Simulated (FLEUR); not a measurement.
# Calculated records

```xyz
4
Lattice="0.000 3.194 3.194 3.194 0.000 3.194 6.388 6.388 0.000" Properties=species:S:1:pos:R:3 pbc="T T T" subject="GdBi: parallel and opposed starts" method="PBE with U = 6 eV on Gd f; all-electron FLAPW, Dirac cores, scalar-relativistic bands" program="FLEUR MaX-R8.1" settings_of_one_run="kmax 3.6 1/bohr, gmax 10.8 1/bohr, muffin tin radii Gd: 2.8, Bi: 2.8 bohr, lmax Gd: [10, 8], Bi: [10, 8], hist occupations, smearing width 0.05 eV, mixer Anderson, mixing 0.05, max iterations 120, stop 0.0001 me/bohr³, collinear spin, 8×8×4 k-mesh, double counting FLL, mesh matched on, seeded occupations whole cubic f orbitals, Hund's first rule, starting moments 7 -7 0 0 μB" cost="4 runs, 8.4 min in all on 4 MPI ranks of Arm Neoverse V1, shared host (the runs of this entry)" notes="This is the lowest of 4 finished starts, no proof of the ground state." lowest_state_found="antiferromagnetic (initial antiferro q=(0,0,1/2) +-)" largest_site_spin_moment="7.14 μB" next_finished_state="antiferromagnetic, 7.93 meV a seeded atom higher" spinless_run_over_the_lowest_under_a_u_no_clean_measure_of_the_moments="12541 meV a seeded atom"
Gd    0.000    0.000    0.000
Gd    3.194    3.194    0.000
Bi    3.194    3.194    3.194
Bi    6.388    6.388    3.194
```

[Logs and program files are shortened in this print: banners, set-up blocks, solver, clock and traceback lines can be left out without a mark of their own.]

[Logs are printed without paths, hosts, clocks, repeated set-up lines and the standing remarks that a program may print on its own settings, such as how far it seeks lower states.]

[Hosts, paths, dates, database ids (printed as entryN), source tags and the programs' standing remarks are cut or masked in the printed files.]

[Where a cell is said to come from a database of computed structures, the database is the Materials Project.]
